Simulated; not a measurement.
# What other settings do to the phonons of MgO (Periclase, Fm-3m), part 2 of 2

Aim: a phonon run on MgO (Periclase, Fm-3m) at the usual settings, then tests of other inputs against it.

DFT LDA, scalar-relativistic, plane waves, PAW; PAW set soft_1.

So far, highest frequency on the path or at a solved wavevector (cm⁻¹): step 3 (response at finite wavevector) 714.

The database entry behind the starting cell differs from later determinations by our own check (about 0.1 % long), so it need not match the best structure at ambient conditions.

**5. Test: response accuracy high**

The change under test: response accuracy high. The key sets when the response loops end. Against the base run the input also has a 2×2×2 q mesh and its own field response in place of the typed tensors.

This step: DFT LDA, scalar-relativistic, plane waves, PAW; PAW set soft_1.

File input.yaml:

```yaml
crystal:
  lattice:
    - [0.0, 2.0803324556, 2.0803324556]
    - [2.0803324556, 0.0, 2.0803324556]
    - [2.0803324556, 2.0803324556, 0.0]
  atoms:
    - { symbol: Mg, position: [0.0, 0.0, 0.0] }
    - { symbol: O, position: [0.5, 0.5, 0.5] }
kpoints:
  mp_grid: { grid: [8, 8, 8] }
hamiltonian:
  xc: lda
  pseudopotentials: { kind: paw, paw: { folder: soft_1 }, xc_functional: pbe }
scf:
  occupations: { method: fixed }
output:
  eigenvalues: true
phonons:
  method: dfpt
  dielectric: true
  rigid_motions: translations
  qmesh: [2, 2, 2]
  temperatures: { t_max: 1000, t_step: 50 }
  qpath:
    path:
      - [[0.0, 0.0, 0.0], [0.5, 0.0, 0.5], [0.625, 0.25, 0.625]]
      - [[0.375, 0.375, 0.75], [0.0, 0.0, 0.0], [0.5, 0.5, 0.5], [0.5, 0.25, 0.75], [0.5, 0.0, 0.5]]
    npoints: 10
  response_accuracy: high
```

Run with:

```bash
> dft run input.yaml --threads 4 --pin off --max-ram 10240MiB --backend cpu --events-out ev --progress --plain --runs-dir out
```

Numbers of over 12 decimals in the logs are rounded to 6 here.

What it wrote:

```text
[...]
Crystal: 2 atoms, lattice volume = 18.006 Å³
Basis set: ecut = 420 eV, 339 PW (Γ), exchange–correlation on 40×40×40 points (8 copies of the dense FFT grid, shifted against one another)
Bands: 12, of which v1, the nominal top of the filled ones, is band 8 counted from 1 (7 counted from 0)
Symmetry: 48 space group operations
k-points: 59 of 512 (irreducible under 8 space group operations, time reversal used)
[...]
SCF iter   1: F=—  HF=-2460.106160 eV  |F-HF|=—  |Δ(HF+E_count)|=         —  Δρ=6.81e-2  dr2=4.35e-1  ethr=3.10e-3  ⟨swp⟩=4.4  Hψ=3793  notcnv=0  defer=64
[...]
SCF iter   8: F=-2460.062360 eV  HF=-2460.062360 eV  |F-HF|=1.64e-11  |Δ(HF+E_count)|=  3.77e-10  Δρ=4.02e-7  dr2=1.64e-11  ethr=1.00e-12  ⟨swp⟩=7.0  Hψ=3850  notcnv=0
SCF 1 converged in 8 iterations: F = -2460.062360 eV  dr2 = 1.64e-11
[...]
Bands: 9, of which v1, the nominal top of the filled ones, is band 8 counted from 1 (7 counted from 0)
k-points: 60 of 512 (irreducible under 12 space group operations)
[...]
Eigensolver: Dense (60 Hₖ)
SCF iter   1: F=—  HF=-2460.065100 eV  |F-HF|=—  |Δ(HF+E_count)|=         —  Δρ=8.83e-4  dr2=1.89e-5  ethr=1.00e-1
[...]
SCF iter   4: F=-2460.065097 eV  HF=-2460.065097 eV  |F-HF|=9.62e-10  |Δ(HF+E_count)|=   4.27e-7  Δρ=1.21e-5  dr2=6.59e-9  ethr=1.09e-8
SCF 1 converged in 4 iterations: F = -2460.065097 eV  dr2 = 6.59e-9
[...]
SCF converged after 8 iterations
Free energy (F): -2460.062360 eV
[...]
Internal energy: -2460.062360 eV  (E = F + TS)
E sigma→0 (E₀):  -2460.062360 eV
Fermi energy:    8.145134 eV
[...]
--- Band table (eV; the first three rows and the last of 59) ---
  k-point 0: bands = [... 4 lower, -9.0480, 8.1451, 8.1451, 8.1451, 13.1739, 23.8866, 23.8866, 23.8866]
  k-point 1: bands = [... 4 lower, -8.8604, 7.1699, 8.0345, 8.0345, 14.0729, 22.2221, 24.2619, 24.2619]
  k-point 2: bands = [... 4 lower, -8.3711, 5.3894, 7.7793, 7.7793, 15.4695, 20.7375, 24.8150, 24.8150]
  k-point 58: bands = [... 4 lower, -7.2431, 5.0449, 5.0449, 6.2761, 19.8487, 19.8487, 20.4671, 23.8941]
[...]
ASR residual: 2.128e-4 → 0.000e0 eV/Å²; symmetrization residual: 3.269e-9 eV/Å²
  ASR residual per site (eV/Å²): 1.68e-4 2.13e-4
  Γ frequencies (cm⁻¹): 0.00 0.00 0.00 407.07 407.07 407.07
  ε∞ (high-frequency dielectric tensor):
        3.183352     0.000000     0.000000
        0.000000     3.183352    -0.000000
        0.000000    -0.000000     3.183352
  ε⁰ (static dielectric tensor: ions relaxed, cell fixed):
        9.803531     0.000000    -0.000000
        0.000000     9.803531     0.000000
       -0.000000     0.000000     9.803531
  ε⁰ − ε∞ (ionic part):
        6.620179     0.000000    -0.000000
        0.000000     6.620179     0.000000
       -0.000000     0.000000     6.620179
[...]
Born effective charges Z* (e; rows j = field, columns β = displacement):
    site 0:
         1.96803    0.00000   -0.00000
         0.00000    1.96803    0.00000
        -0.00000    0.00000    1.96803
    site 1:
        -1.96803   -0.00000    0.00000
        -0.00000   -1.96803   -0.00000
         0.00000   -0.00000   -1.96803
  Z* charge neutrality: 4.880e-4 e pre-enforcement
  solved inside a basis spanned on kpoints, on 8×8×8 k-points, its susceptibility summed on 12×12×12: ε∞ is read to err by 6.8e-3, Z* by 1.1e-2 e (field_mesh: kpoints solves on kpoints); Z* is corrected for what the basis lacks
  optical modes at Γ without the LO–TO term, one row a degenerate level:
      ω (cm⁻¹)  modes    IR ((D/Å)²/amu)
        407.07      3            27.7848
  optical modes at Γ + LO–TO along q̂ = [1.0000, 0.0000, 0.0000]:
      ω (cm⁻¹)  modes    IR ((D/Å)²/amu)
        407.07      2            18.5232
        714.37      1             9.2616
  optical modes at Γ + LO–TO along q̂ = [0.0000, 1.0000, 0.0000]:
      ω (cm⁻¹)  modes    IR ((D/Å)²/amu)
        407.07      2            18.5232
        714.37      1             9.2616
  optical modes at Γ + LO–TO along q̂ = [0.0000, 0.0000, 1.0000]:
      ω (cm⁻¹)  modes    IR ((D/Å)²/amu)
        407.07      2            18.5232
        714.37      1             9.2616
--- Phonons (arbitrary-q DFPT): 3 irreducible q on the 2×2×2 mesh ---
[...]
interpolated dispersion: 63 rows × 6 modes
[...]
```

Run time: 7.3 s. Hardware: 4 threads of Arm Neoverse V2, shared host; peak memory 0.46 GiB.

This step gave:

```yaml
sum_rule_residual_before_enforcement: 2.13e-4 eV/Å²
miss_of_the_charge_sum_rule: 4.88e-4 e
estimated_error_of_the_dielectric_tensor: 0.006785
estimated_error_of_the_born_charges: 0.01083 e
mean_frequency: 401 cm⁻¹
mean_static_dielectric_constant: 9.803
lowest_mode_on_the_q_mesh_acoustic_modes_at_gamma_apart: 283.4 cm⁻¹
```

Frequencies (cm⁻¹) solved at each irreducible wavevector; negative means imaginary. Frequencies by wavevector, by row:

```tsv
q in reciprocal lattice units	star	mode 1	mode 2	mode 3	mode 4	mode 5	mode 6
0 0 0	1	0	0	0	407.1	407.1	407.1
0 0 -0.5	4	283.4	283.4	369.2	369.2	550.9	574.4
0 -0.5 -0.5	3	291.8	291.8	431	456.2	456.2	552.7
```

Without the LO-TO term. Patterns of degenerate modes are one choice out of their space. Modes at Γ, with each element's share of the kinetic energy:

```tsv
mode	frequency (cm⁻¹)	symmetry	Mg %	O %
1	0.0	acoustic	60	40
2	0.0	acoustic	60	40
3	0.0	acoustic	60	40
4	407.1	T1u	40	60
5	407.1	T1u	40	60
6	407.1	T1u	40	60
```

With response accuracy high the modes at Γ move by less than 0.1 cm⁻¹.

**6. Test: a typed displacement of 0.002 Å**

The change under test: a typed displacement of 0.002 Å. A short step drowns in force noise and a long one picks up anharmonic terms. Against the base run the input also has finite displacements, to which this key belongs, in place of linear response, in a 2×2×2 supercell and no typed dielectric and Born tensors.

Edit input.yaml of step 5 so:

```diff
@@ -18,6 +18,4 @@
 phonons:
-  method: dfpt
-  dielectric: true
-  rigid_motions: translations
-  qmesh: [2, 2, 2]
+  method: fd
+  supercell: [2, 2, 2]
   temperatures: { t_max: 1000, t_step: 50 }
@@ -28,2 +26,2 @@
     npoints: 10
-  response_accuracy: high
+  amplitude: 0.002
```

What it wrote:

```text
[...]
Crystal: 16 atoms, lattice volume = 144.052 Å³
Basis set: ecut = 420 eV, 2741 PW (Γ)
Bands: 80, of which v1, the nominal top of the filled ones, is band 64 counted from 1 (63 counted from 0)
Symmetry: 384 space group operations
k-points: 8 of 64
[...]
SCF iter   1: F=—  HF=-19680.498871 eV  |F-HF|=—  |Δ(HF+E_count)|=         —  Δρ=1.15e-7  dr2=9.10e-12  ethr=1.00e-12  ⟨swp⟩=3.0  Hψ=1583  notcnv=0
[...]
SCF iter   2: F=-19680.498871 eV  HF=-19680.498871 eV  |F-HF|=7.28e-12  |Δ(HF+E_count)|=  3.64e-12  Δρ=3.18e-8  dr2=6.42e-13  ethr=1.00e-12  ⟨swp⟩=3.1  Hψ=1445  notcnv=0
SCF 1 converged in 2 iterations: F = -19680.498871 eV  dr2 = 6.42e-13
[...]
Crystal: 2 atoms, lattice volume = 18.006 Å³
Basis set: ecut = 420 eV, 339 PW (Γ), exchange–correlation on 40×40×40 points (8 copies of the dense FFT grid, shifted against one another)
Bands: 12, of which v1, the nominal top of the filled ones, is band 8 counted from 1 (7 counted from 0)
Symmetry: 48 space group operations
k-points: 59 of 512 (irreducible under 8 space group operations, time reversal used)
[...]
iter 1 solved again at ethr=3.90e-8 eV; its pass at ethr=3.10e-3 eV (dr2=6.25e-6 eV) is discarded
SCF iter   1: F=—  HF=-2460.062361 eV  |F-HF|=—  |Δ(HF+E_count)|=         —  Δρ=2.35e-7  dr2=5.37e-12  ethr=3.90e-8  ⟨swp⟩=3.3  Hψ=5923  notcnv=0  defer=115
eigensolver tolerance schedule: the retry pair's looser diagonalisation over-reported the residual by 1163957.66 of it (diagonalisation noise at an unbounded share of the residual, at the tolerance the schedule requests for it); recorded, not acted on — ethr = c·dr2/N_el stays at c = 1.0e-1
[...]
SCF iter   2: F=—  HF=-2460.062360 eV  |F-HF|=—  |Δ(HF+E_count)|=   1.32e-6  Δρ=3.17e-7  dr2=1.11e-11  ethr=1.00e-12  ⟨swp⟩=6.2  Hψ=3076  notcnv=0
SCF iter   3: F=-2460.062360 eV  HF=-2460.062360 eV  |F-HF|=9.09e-13  |Δ(HF+E_count)|=  3.64e-12  Δρ=1.08e-7  dr2=1.02e-12  ethr=1.00e-12  ⟨swp⟩=1.0  Hψ=1652  notcnv=0
SCF 2 converged in 3 iterations: F = -2460.062360 eV  dr2 = 1.02e-12
[...]
Symmetry: 8 space group operations
k-points: 13 of 64 (time reversal used)
[...]
SCF iter   7: F=-19680.498846 eV  HF=-19680.498846 eV  |F-HF|=0.00e0  |Δ(HF+E_count)|=  3.64e-12  Δρ=2.41e-8  dr2=5.83e-13  ethr=1.00e-12  ⟨swp⟩=5.0  Hψ=3969  notcnv=0
SCF 3 converged in 7 iterations: F = -19680.498846 eV  dr2 = 5.83e-13
[...]
SCF iter   7: F=-19680.498848 eV  HF=-19680.498848 eV  |F-HF|=0.00e0  |Δ(HF+E_count)|=  7.28e-12  Δρ=2.41e-8  dr2=4.56e-13  ethr=1.00e-12  ⟨swp⟩=5.0  Hψ=3560  notcnv=0
SCF 4 converged in 7 iterations: F = -19680.498848 eV  dr2 = 4.56e-13
[...]
SCF converged after 2 iterations
Free energy (F): -19680.498871 eV
[...]
Internal energy: -19680.498871 eV  (E = F + TS)
E sigma→0 (E₀):  -19680.498871 eV
Fermi energy:    8.145138 eV
[...]
--- Band table (eV; the first three rows and the last of 8) ---
  k-point 0: bands = [... 60 lower, 7.4451, 8.1451, 8.1451, 8.1451, 13.1739, 16.1257, 16.1257, 16.1257, ... 12 higher]
  k-point 1: bands = [... 60 lower, 7.5399, 7.5399, 8.0345, 8.0345, 14.0729, 16.0761, 16.8218, 16.8218, ... 12 higher]
  k-point 2: bands = [... 60 lower, 7.7793, 7.7793, 7.7793, 7.7793, 15.4695, 15.4695, 17.9098, 17.9098, ... 12 higher]
  k-point 7: bands = [... 60 lower, 7.4906, 7.4906, 7.4906, 7.4906, 16.8883, 16.8883, 16.8883, 16.8883, ... 12 higher]
--- Phonons: 2 displaced members + reference (amplitude 0.002 Å, Σ member SCF iterations 14) ---
  symmetry images taken by strict's conditions (phonons.symmetry_images: auto; settled by no image being taken that strict refuses); asymmetry of the core-correction force 4.8e-16 eV/Å at the most on a site, 3.7e-15 eV/Å summed over every site of the supercell
  ASR residual: 4.818e-5 → 0.000e0 eV/Å²; symmetrization residual: 1.999e-5 eV/Å²
  largest component of a force at the reference: 9.0e-29 eV/Å
  ASR residual per site (eV/Å²): 4.82e-5 4.80e-5
  Γ frequencies (cm⁻¹): 0.00 0.00 0.00 407.08 407.08 407.08
  Unit cell's response to a homogeneous field, on a k mesh of 8×8×8: 1 representative field direction (Σ response iterations 6)
  ε∞ (high-frequency dielectric tensor):
        3.181300    -0.000000    -0.000000
        0.000000     3.181300    -0.000000
        0.000000     0.000000     3.181300
  ε⁰ (static dielectric tensor): not given — the deck does not say what the cell's rigid motions are, and on a molecule in a box or a wire the rigid rotations would enter the sum over the modes at Γ. For a crystal or a slab, whose only rigid motions are the translations, set phonons.rigid_motions: translations.
  Born effective charges Z* (e; rows j = field, columns β = displacement):
    site 0:
         1.96810   -0.00000    0.00000
         0.00000    1.96810   -0.00000
         0.00000   -0.00000    1.96810
    site 1:
        -1.96810    0.00000   -0.00000
         0.00000   -1.96810    0.00000
         0.00000    0.00000   -1.96810
  Z* charge neutrality: 1.207e-5 e pre-enforcement
  k-mesh period / interband length: 23.5 Å / 1.31 Å = 17.92 at k = (0.0000, 0.0000, 0.0000), direct gap 5.029 eV — 14 or more, which is no proof of convergence
  optical modes at Γ without the LO–TO term, one row a degenerate level:
      ω (cm⁻¹)  modes    IR ((D/Å)²/amu)
        407.08      3            27.7869
  optical modes at Γ + LO–TO along q̂ = [1.0000, 0.0000, 0.0000]:
      ω (cm⁻¹)  modes    IR ((D/Å)²/amu)
        407.08      2            18.5246
        714.55      1             9.2623
  optical modes at Γ + LO–TO along q̂ = [0.0000, 1.0000, 0.0000]:
      ω (cm⁻¹)  modes    IR ((D/Å)²/amu)
        407.08      2            18.5246
        714.55      1             9.2623
  optical modes at Γ + LO–TO along q̂ = [0.0000, 0.0000, 1.0000]:
      ω (cm⁻¹)  modes    IR ((D/Å)²/amu)
        407.08      2            18.5246
        714.55      1             9.2623
[...]
```

Run time: 7 s. Hardware: 4 threads; peak memory 0.57 GiB.

Numbers from this step:

```yaml
atoms_in_the_supercell: 16
sum_rule_residual_before_enforcement: 4.82e-5 eV/Å²
miss_of_the_charge_sum_rule: 1.21e-5 e
highest_frequency_on_the_path_or_at_a_solved_wavevector: 714.5 cm⁻¹
mean_high_frequency_dielectric_constant: 3.181
top_of_the_zone_centre_spectrum_with_the_field: 714.5 cm⁻¹
```

Without the LO-TO term. Patterns of degenerate modes are one choice out of their space. The modes at Γ (shares of kinetic energy by element, %):

```tsv
mode	frequency (cm⁻¹)	symmetry	Mg %	O %
1	0.0	acoustic	60	40
2	0.0	acoustic	60	40
3	0.0	acoustic	60	40
4	407.1	T1u	40	60
5	407.1	T1u	40	60
6	407.1	T1u	40	60
```

With finite displacements and a typed displacement of 0.002 Å in place of linear response, the modes at Γ move by less than 0.1 cm⁻¹.

**7. Test: a typed displacement of 0.01 Å**

The change under test: a typed displacement of 0.01 Å. A short step drowns in force noise and a long one picks up anharmonic terms. Against the base run the input also has finite displacements, to which this key belongs, in place of linear response, in a 2×2×2 supercell and no typed dielectric and Born tensors.

Edit input.yaml of step 6 so:

```diff
@@ -26,2 +26,2 @@
     npoints: 10
-  amplitude: 0.002
+  amplitude: 0.01
```

What it wrote:

```text
[...]
Crystal: 16 atoms, lattice volume = 144.052 Å³
Basis set: ecut = 420 eV, 2741 PW (Γ)
Bands: 80, of which v1, the nominal top of the filled ones, is band 64 counted from 1 (63 counted from 0)
Symmetry: 384 space group operations
k-points: 8 of 64
[...]
SCF iter   1: F=—  HF=-19680.498871 eV  |F-HF|=—  |Δ(HF+E_count)|=         —  Δρ=1.15e-7  dr2=9.04e-12  ethr=7.81e-12  ⟨swp⟩=3.0  Hψ=1583  notcnv=0
[...]
SCF iter   2: F=-19680.498871 eV  HF=-19680.498871 eV  |F-HF|=7.28e-12  |Δ(HF+E_count)|=  3.64e-12  Δρ=3.17e-8  dr2=6.31e-13  ethr=1.00e-12  ⟨swp⟩=2.8  Hψ=1255  notcnv=0
SCF 1 converged in 2 iterations: F = -19680.498871 eV  dr2 = 6.31e-13
[...]
Crystal: 2 atoms, lattice volume = 18.006 Å³
Basis set: ecut = 420 eV, 339 PW (Γ), exchange–correlation on 40×40×40 points (8 copies of the dense FFT grid, shifted against one another)
Bands: 12, of which v1, the nominal top of the filled ones, is band 8 counted from 1 (7 counted from 0)
Symmetry: 48 space group operations
k-points: 59 of 512 (irreducible under 8 space group operations, time reversal used)
[...]
SCF iter   3: F=-2460.062360 eV  HF=-2460.062360 eV  |F-HF|=2.27e-12  |Δ(HF+E_count)|=  3.18e-12  Δρ=1.10e-7  dr2=1.08e-12  ethr=1.00e-12  ⟨swp⟩=1.0  Hψ=1652  notcnv=0
SCF 2 converged in 3 iterations: F = -2460.062360 eV  dr2 = 1.08e-12
[...]
Symmetry: 8 space group operations
k-points: 13 of 64 (time reversal used)
[...]
SCF iter   7: F=-19680.498264 eV  HF=-19680.498264 eV  |F-HF|=1.46e-11  |Δ(HF+E_count)|=  2.55e-11  Δρ=1.71e-7  dr2=3.98e-11  ethr=1.00e-12  ⟨swp⟩=4.0  Hψ=3587  notcnv=0
SCF 3 converged in 7 iterations: F = -19680.498264 eV  dr2 = 3.98e-11
[...]
SCF iter   7: F=-19680.498290 eV  HF=-19680.498290 eV  |F-HF|=7.28e-12  |Δ(HF+E_count)|=  2.55e-11  Δρ=1.11e-7  dr2=1.14e-11  ethr=1.00e-12  ⟨swp⟩=4.0  Hψ=3095  notcnv=0
SCF 4 converged in 7 iterations: F = -19680.498290 eV  dr2 = 1.14e-11
[...]
SCF converged after 2 iterations
Free energy (F): -19680.498871 eV
[...]
Internal energy: -19680.498871 eV  (E = F + TS)
E sigma→0 (E₀):  -19680.498871 eV
Fermi energy:    8.145138 eV
[...]
--- Band table (eV; the first three rows and the last of 8) ---
  k-point 0: bands = [... 60 lower, 7.4451, 8.1451, 8.1451, 8.1451, 13.1739, 16.1257, 16.1257, 16.1257, ... 12 higher]
  k-point 1: bands = [... 60 lower, 7.5399, 7.5399, 8.0345, 8.0345, 14.0729, 16.0761, 16.8218, 16.8218, ... 12 higher]
  k-point 2: bands = [... 60 lower, 7.7793, 7.7793, 7.7793, 7.7793, 15.4695, 15.4695, 17.9098, 17.9098, ... 12 higher]
  k-point 7: bands = [... 60 lower, 7.4906, 7.4906, 7.4906, 7.4906, 16.8883, 16.8883, 16.8883, 16.8883, ... 12 higher]
[...]
ASR residual: 2.954e-4 → 0.000e0 eV/Å²; symmetrization residual: 5.515e-5 eV/Å²
  largest component of a force at the reference: 2.1e-28 eV/Å
  ASR residual per site (eV/Å²): 2.95e-4 8.02e-5
  Γ frequencies (cm⁻¹): 0.00 0.00 0.00 407.21 407.21 407.21
[...]
ε∞ (high-frequency dielectric tensor):
        3.181300    -0.000000    -0.000000
        0.000000     3.181300    -0.000000
        0.000000     0.000000     3.181300
[...]
Born effective charges Z* (e; rows j = field, columns β = displacement):
    site 0:
         1.96810   -0.00000    0.00000
         0.00000    1.96810    0.00000
         0.00000   -0.00000    1.96810
    site 1:
        -1.96810    0.00000   -0.00000
         0.00000   -1.96810   -0.00000
         0.00000    0.00000   -1.96810
  Z* charge neutrality: 1.201e-5 e pre-enforcement
[...]
optical modes at Γ without the LO–TO term, one row a degenerate level:
      ω (cm⁻¹)  modes    IR ((D/Å)²/amu)
        407.21      3            27.7869
  optical modes at Γ + LO–TO along q̂ = [1.0000, 0.0000, 0.0000]:
      ω (cm⁻¹)  modes    IR ((D/Å)²/amu)
        407.21      2            18.5246
        714.62      1             9.2623
  optical modes at Γ + LO–TO along q̂ = [0.0000, 1.0000, 0.0000]:
      ω (cm⁻¹)  modes    IR ((D/Å)²/amu)
        407.21      2            18.5246
        714.62      1             9.2623
  optical modes at Γ + LO–TO along q̂ = [0.0000, 0.0000, 1.0000]:
      ω (cm⁻¹)  modes    IR ((D/Å)²/amu)
        407.21      2            18.5246
        714.62      1             9.2623
[...]
```

Elapsed: 7 s, on 4 threads; peak memory 0.57 GiB.

This step gave:

```
sum-rule residual before enforcement                    : 2.95e-4 eV/Å²
miss of the charge sum rule                             : 1.20e-5 e
highest frequency on the path or at a solved wavevector : 714.6 cm⁻¹
highest optical mode at the zone centre (no LO-TO term) : 407.2 cm⁻¹
lowest optical zone-centre mode                         : 407.2 cm⁻¹
top of the zone-centre spectrum with the field          : 714.6 cm⁻¹
```

Without the LO-TO term. Patterns of degenerate modes are one choice out of their space. The modes at Γ (shares of kinetic energy by element, %):

```tsv
mode	frequency (cm⁻¹)	symmetry	Mg %	O %
1	0.0	acoustic	60	40
2	0.0	acoustic	60	40
3	0.0	acoustic	60	40
4	407.2	T1u	40	60
5	407.2	T1u	40	60
6	407.2	T1u	40	60
```

With finite displacements and a typed displacement of 0.01 Å in place of linear response, the modes at Γ move by up to 0.1 cm⁻¹.

**8. Outcome**

| Item | Value |
| --- | --- |
| highest optical mode at the zone centre (no LO-TO term), base | 407 cm⁻¹ |
| lowest optical zone-centre mode, base | 407 cm⁻¹ |
| highest optical mode at the zone centre (no LO-TO term), response accuracy high | 407 cm⁻¹ |
| lowest optical zone-centre mode, response accuracy high | 407 cm⁻¹ |
| highest optical mode at the zone centre (no LO-TO term), a typed displacement of 0.002 Å | 407 cm⁻¹ |
| lowest optical zone-centre mode, a typed displacement of 0.002 Å | 407 cm⁻¹ |
| highest optical mode at the zone centre (no LO-TO term), a typed displacement of 0.01 Å | 407 cm⁻¹ |
| lowest optical zone-centre mode, a typed displacement of 0.01 Å | 407 cm⁻¹ |

In words: With a supercell key the run was refused at the start: a supercell asked of linear response. With response accuracy high the modes at Γ move by less than 0.1 cm⁻¹. With finite displacements and a typed displacement of 0.002 Å in place of linear response, the modes at Γ move by less than 0.1 cm⁻¹. With finite displacements and a typed displacement of 0.01 Å in place of linear response, the modes at Γ move by up to 0.1 cm⁻¹. The PAW files were made for PBE and serve the other functionals too. These are harmonic frequencies at zero temperature: anharmonic shifts, linewidths and thermal expansion are left out.

[Logs are printed without paths, hosts, clocks, repeated set-up lines and the standing remarks that a program may print on its own settings, such as how far it seeks lower states.]

[Hosts, paths, dates, database ids (printed as entryN), source tags and the programs' standing remarks are cut or masked in the printed files.]
